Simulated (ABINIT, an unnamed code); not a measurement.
# How the form of the self-energy moves the gap of K2NaAlH6 (Fm-3m), part 2 of 2

Wanted: the gap of K2NaAlH6 (Fm-3m) under several approximations.

ABINIT 10.8.3; LDA and many-body steps on it, plane waves. Known limits of the many-body steps: not at the basis limit; coarse k mesh.

So far. Step 5 (G0W0, Engel-Farid plasmon pole): Against G0W0 in ABINIT (2×2×2 mesh, 103 bands, screening to 114.3 eV, Godby-Needs plasmon pole), the gap moves by −0.003 eV. Step 6 (G0W0, von der Linden-Horsch plasmon pole): Against G0W0 in ABINIT (2×2×2 mesh, 103 bands, screening to 114.3 eV, Godby-Needs plasmon pole), the gap moves by +0.110 eV.

## 7. One-shot Hartree-Fock

This step: one-shot Hartree-Fock on LDA, plane waves, norm-conserving pseudopotentials.

Input file run.abi:

```
acell 3*1.0 Angstrom
rprim 
  0.000000000000 4.014033150000 4.014033150000
  4.014033150000 0.000000000000 4.014033150000
  4.014033150000 4.014033150000 0.000000000000
ntypat 4
znucl 19 11 13 1
natom 10
typat 1 1 2 3 4 4 4 4 4 4
xred 
  0.250000000000 0.250000000000 0.250000000000
  0.750000000000 0.750000000000 0.750000000000
  0.500000000000 0.500000000000 0.500000000000
  0.000000000000 0.000000000000 0.000000000000
  0.219525020000 0.780474980000 0.219525020000
  0.219525020000 0.780474980000 0.780474980000
  0.780474980000 0.219525020000 0.780474980000
  0.780474980000 0.219525020000 0.219525020000
  0.780474980000 0.780474980000 0.219525020000
  0.219525020000 0.219525020000 0.780474980000
pp_dirpath "pseudos"
pseudos "K.upf, Na.upf, Al.upf, H.upf"
ecut 38
ngkpt 2 2 2
nshiftk 1
shiftk 0 0 0
kptopt 1
chksymbreak 0
istwfk *1
occopt 1
irdwfk 1
optdriver 4
nband 22
gwcalctyp 5
ecutsigx 38
symsigma 1
nkptgw 2
kptgw 
  0.5000000000 0.5000000000 0.0000000000
  0.0000000000 0.0000000000 0.0000000000
bdgw 
  17 21
  17 22
ixc_sigma 40
fftgw 31
indata_prefix "in"
outdata_prefix "out"
tmpdata_prefix "tmp"
```

The run is started by

```sh
> OMP_NUM_THREADS=1 mpirun -n 4 abinit run.abi > log
```

Numbers of over 12 decimals in the logs are rounded to 6 here.

The log of the run:

```text
.Version 10.8.3 of ABINIT. v10.8.2 released Aug 2026.

 Symmetries : space group Fm -3 m (#225); Bravais cF (face-center cubic)
[... echo of the input left out ...]
== DATASET  1 ==================================================================
-   mpi_nproc: 4, omp_nthreads: 1 (-1 if OMP is not activated)

--- !DatasetInfo
iteration_state: {dtset: 1, }
dimensions: {natom: 10, nkpt: 3, mband: 22, nsppol: 1, nspinor: 1, nspden: 1, mpw: 9841, }
cutoff_energies: {ecut:  38.0, pawecutdg:  -1.0, }
[...]
Band     E0 <VxcDFT>   SigX SigC(E0)      Z dSigC/dE  Sig(E)    E-E0       E
[...]
21   7.209  -8.631  -3.820   0.000   1.000   0.000  -3.820   4.811  12.020
       22   7.209  -8.631  -3.820   0.000   1.000   0.000  -3.820   4.811  12.020

== END DATASET(S) ==============================================================
================================================================================

 -outvars: echo values of variables after computation  --------
           etotal      0.0000000000E+00
            nband          22
             nkpt           3
          spgroup         225
 [... the other variables as echoed above ...]

 Calculation completed.
```

This step gave:

```yaml
quasiparticle_gap_on_the_points_computed: 9.453 eV
starting_gap_on_the_mesh: 2.023 eV
k_of_the_valence_top: 0.5, 0.5, 0
k_of_the_conduction_bottom: 0, 0, 0
least_direct_quasiparticle_gap_on_the_computed_points: 9.869 eV
```

Against G0W0 in ABINIT (2×2×2 mesh, 103 bands, screening to 114.3 eV, Godby-Needs plasmon pole), the gap moves by +5.274 eV.

## 8. Screening, 2×2×2 mesh, 103 bands, screening to 114.3 eV

This step: RPA screening on LDA, plane waves, norm-conserving pseudopotentials.

Edit run.abi of step 7 so:

```diff
@@ -31,16 +31,14 @@
 irdwfk 1
-optdriver 4
-nband 22
-gwcalctyp 5
-ecutsigx 38
-symsigma 1
-nkptgw 2
-kptgw 
-  0.5000000000 0.5000000000 0.0000000000
-  0.0000000000 0.0000000000 0.0000000000
-bdgw 
-  17 21
-  17 22
-ixc_sigma 40
-fftgw 31
+optdriver 3
+nband 103
+ecuteps 4.2
+inclvkb 2
+awtr 1
+symchi 1
+gwcalctyp 2
+nfreqre 16
+freqremax 40 eV
+nfreqim 8
+spmeth 1
+nomegasf 120
 indata_prefix "in"
```

The log of the run:

```text
.Version 10.8.3 of ABINIT. v10.8.2 released Aug 2026.

 Symmetries : space group Fm -3 m (#225); Bravais cF (face-center cubic)
[... echo of the input left out ...]
== DATASET  1 ==================================================================
-   mpi_nproc: 4, omp_nthreads: 1 (-1 if OMP is not activated)

--- !DatasetInfo
iteration_state: {dtset: 1, }
dimensions: {natom: 10, nkpt: 3, mband: 103, nsppol: 1, nspinor: 1, nspden: 1, mpw: 9841, }
cutoff_energies: {ecut:  38.0, pawecutdg:  -1.0, }
electrons: {nelect:   3.60000000E+01, charge:   0.00000000E+00, occopt:   1.00000000E+00, tsmear:   1.00000000E-02, }

 SCREENING: Calculation of the susceptibility and dielectric matrices

 Based on a program developped by R.W. Godby, V. Olevano, G. Onida, and L. Reining.
 Incorporated in ABINIT by V. Olevano, G.-M. Rignanese, and M. Torrent.
.Using double precision arithmetic ; gwpc =  8

[... cell and pseudopotentials left out ...]
--------------------------------------------------------------------------------

 ==== K-mesh for the wavefunctions ====
 Number of points in the irreducible wedge :     3
[... list of points left out ...]
 Together with 48 symmetry operations and time-reversal symmetry
 yields     8 points in the full Brillouin Zone.

 ==== Q-mesh for the screening function ====
 Number of points in the irreducible wedge :     3
[... list of points left out ...]
 Together with 48 symmetry operations and time-reversal symmetry
 yields     8 points in the full Brillouin Zone.

 setmesh: FFT mesh size selected  =    40x   40x   40
          total number of points  =        64000

 vcoul_init : cutoff-mode = AUXILIARY_FUNCTION
 q-points for optical limit:   1
     1)      0.000010    0.000020    0.000030

- screening: taking advantage of time-reversal symmetry
- Maximum band index for partially occupied states nbvw = 18
- Remaining bands to be divided among processors   nbcw = 85
- Number of bands treated by each node ~21

 Number of electrons calculated from density =   36.0000; Expected =   36.0000
 average of density, n =  0.041241
 r_s =    1.7955
 omega_plasma =   19.5894 [eV]

 calculating chi0 at frequencies [eV] :
  1    0.000000E+00    0.000000E+00
  2    2.666667E+00    0.000000E+00
  3    5.333333E+00    0.000000E+00
[...]
23    0.000000E+00    4.989091E+01
 24    0.000000E+00    7.024694E+01

--------------------------------------------------------------------------------
  q-point number  1        q = ( 0.000000, 0.000000, 0.000000) [r.l.u.]
--------------------------------------------------------------------------------
[... chi0 elements left out ...]
  [... further frequencies ...]

 No. of calculated frequencies >  15, stop printing
 For q-point:  0.000010 0.000020 0.000030
  dielectric constant =   3.7836
  dielectric constant without local fields =   4.3286

  Average fulfillment of the sum rule on Im[epsilon] for q-point    1 :     53.10  [%]
[... wings left out ...]
  q-point number  2        q = ( 0.500000, 0.000000, 0.000000) [r.l.u.]
--------------------------------------------------------------------------------
[... chi0 elements left out ...]
  [... further frequencies ...]

 No. of calculated frequencies >  15, stop printing
  Average fulfillment of the sum rule on Im[epsilon] for q-point    2 :     58.44  [%]

 [... 1 further q-points ...]
```

This step gave:

| Property | Result |
| --- | --- |
| ε∞ with local fields, on this mesh, along the program's q direction | 3.784 |
| the same without local fields | 4.329 |
| plasma frequency | 19.59 eV |
| plane waves in the screening matrix | 339 |

## 9. G0W0, contour deformation

This step: G0W0 on LDA, plane waves, norm-conserving pseudopotentials.

Edit run.abi of step 8 so:

```diff
@@ -31,14 +31,16 @@
 irdwfk 1
-optdriver 3
+optdriver 4
 nband 103
+gwcalctyp 2
+ecutsigx 38
+symsigma 1
+nkptgw 2
+kptgw 
+  0.5000000000 0.5000000000 0.0000000000
+  0.0000000000 0.0000000000 0.0000000000
+bdgw 
+  17 21
+  17 22
 ecuteps 4.2
-inclvkb 2
-awtr 1
-symchi 1
-gwcalctyp 2
-nfreqre 16
-freqremax 40 eV
-nfreqim 8
-spmeth 1
-nomegasf 120
+irdscr 1
 indata_prefix "in"
```

The log of the run:

```text
.Version 10.8.3 of ABINIT. v10.8.2 released Aug 2026.

 Symmetries : space group Fm -3 m (#225); Bravais cF (face-center cubic)
[... echo of the input left out ...]
== DATASET  1 ==================================================================
-   mpi_nproc: 4, omp_nthreads: 1 (-1 if OMP is not activated)

--- !DatasetInfo
iteration_state: {dtset: 1, }
dimensions: {natom: 10, nkpt: 3, mband: 103, nsppol: 1, nspinor: 1, nspden: 1, mpw: 9841, }
cutoff_energies: {ecut:  38.0, pawecutdg:  -1.0, }
[...]
Band     E0 <VxcDFT>   SigX SigC(E0)      Z dSigC/dE  Sig(E)    E-E0       E
[...]
22   7.209  -8.631  -3.820  -3.231   0.816  -0.225  -7.341   1.290   8.499
       22   0.000   0.000   0.000  -0.002   0.000   0.000  -0.002  -0.002  -0.002

== END DATASET(S) ==============================================================
================================================================================

 -outvars: echo values of variables after computation  --------
           etotal      0.0000000000E+00
            nband         103
             nkpt           3
          spgroup         225
 [... the other variables as echoed above ...]

 Calculation completed.
```

Numbers from this step:

```
G0W0 gap on the points computed              : 4.145 eV
starting gap on the mesh                     : 2.023 eV
k of the valence top                         : 0.5, 0.5, 0
k of the conduction bottom                   : 0, 0, 0
least direct G0W0 gap on the computed points : 4.588 eV
```

Against G0W0 in ABINIT (2×2×2 mesh, 103 bands, screening to 114.3 eV, Godby-Needs plasmon pole), the gap moves by −0.034 eV.

## 10. The runs together

| run | mesh | bands | screening cutoff (eV) | DFT gap (eV) | gap on the mesh (eV) | direct (eV) | ε∞ used |
| --- | --- | --- | --- | --- | --- | --- | --- |
| G0W0, Godby-Needs plasmon pole | 2×2×2 | 103 | 114.3 | 2.023 | 4.179 | 4.628 | 3.77 |
| G0W0, Engel-Farid plasmon pole | 2×2×2 | 103 | 114.3 | 2.023 | 4.176 | 4.634 | 3.77 |
| G0W0, von der Linden-Horsch plasmon pole | 2×2×2 | 103 | 114.3 | 2.023 | 4.289 | 4.761 | 3.77 |
| one-shot Hartree-Fock | 2×2×2 | - | - | 2.023 | 9.453 | 9.869 | - |
| G0W0, contour deformation | 2×2×2 | 103 | 114.3 | 2.023 | 4.145 | 4.588 | 3.78 |

## 11. What came out

| Quantity | Value |
| --- | --- |
| G0W0, Godby-Needs plasmon pole | 4.179 eV |
| G0W0, Engel-Farid plasmon pole | 4.176 eV |
| G0W0, von der Linden-Horsch plasmon pole | 4.289 eV |
| one-shot Hartree-Fock | 9.453 eV |
| G0W0, contour deformation | 4.145 eV |
| known limits | not at the basis limit; coarse k mesh |

In words: G0W0, Engel-Farid plasmon pole: −0.003 eV against G0W0, Godby-Needs plasmon pole. G0W0, von der Linden-Horsch plasmon pole: +0.110 eV against G0W0, Godby-Needs plasmon pole. One-shot Hartree-Fock: +5.274 eV against G0W0, Godby-Needs plasmon pole. G0W0, contour deformation: −0.034 eV against G0W0, Godby-Needs plasmon pole. Bare exchange alone opens the gap to 9.45 eV; against G0W0, correlation takes back 5.27 eV. Bands and cutoff are finite, so the gap is not at the basis limit. The miss can reach some tenths of an eV and take either sign; the mesh is an error of its own. In the G0W0 runs levels were corrected at 2 k points alone, so a gap called «on the mesh» is the least over those, and an edge elsewhere would be missed. The 2×2×2 mesh is coarse for this cell, which bears on the long-range parts of exchange and screening.

[Paths, hosts, dates, memory and timing lines, banners, echoed tables and standing remarks are left out of the program output.]

[Logs are printed without paths, hosts, clocks, repeated set-up lines and the standing remarks that a program may print on its own settings, such as how far it seeks lower states.]

[Runs of the session that timed out or met a known fault of the program may be left out.]

[Hosts, paths, dates, database ids (printed as entryN), source tags and the programs' standing remarks are cut or masked in the printed files.]

[G0W0 gaps are taken among the corrected bands and points alone; a level outside them can change the order at an edge.]

[Where the unnamed code stands beside ABINIT at settings called matched, ABINIT's density can come from a denser mesh and the files from another edition; pairs whose starting gaps differed by over 0.03 eV were left out, so agreement reads better than it is.]
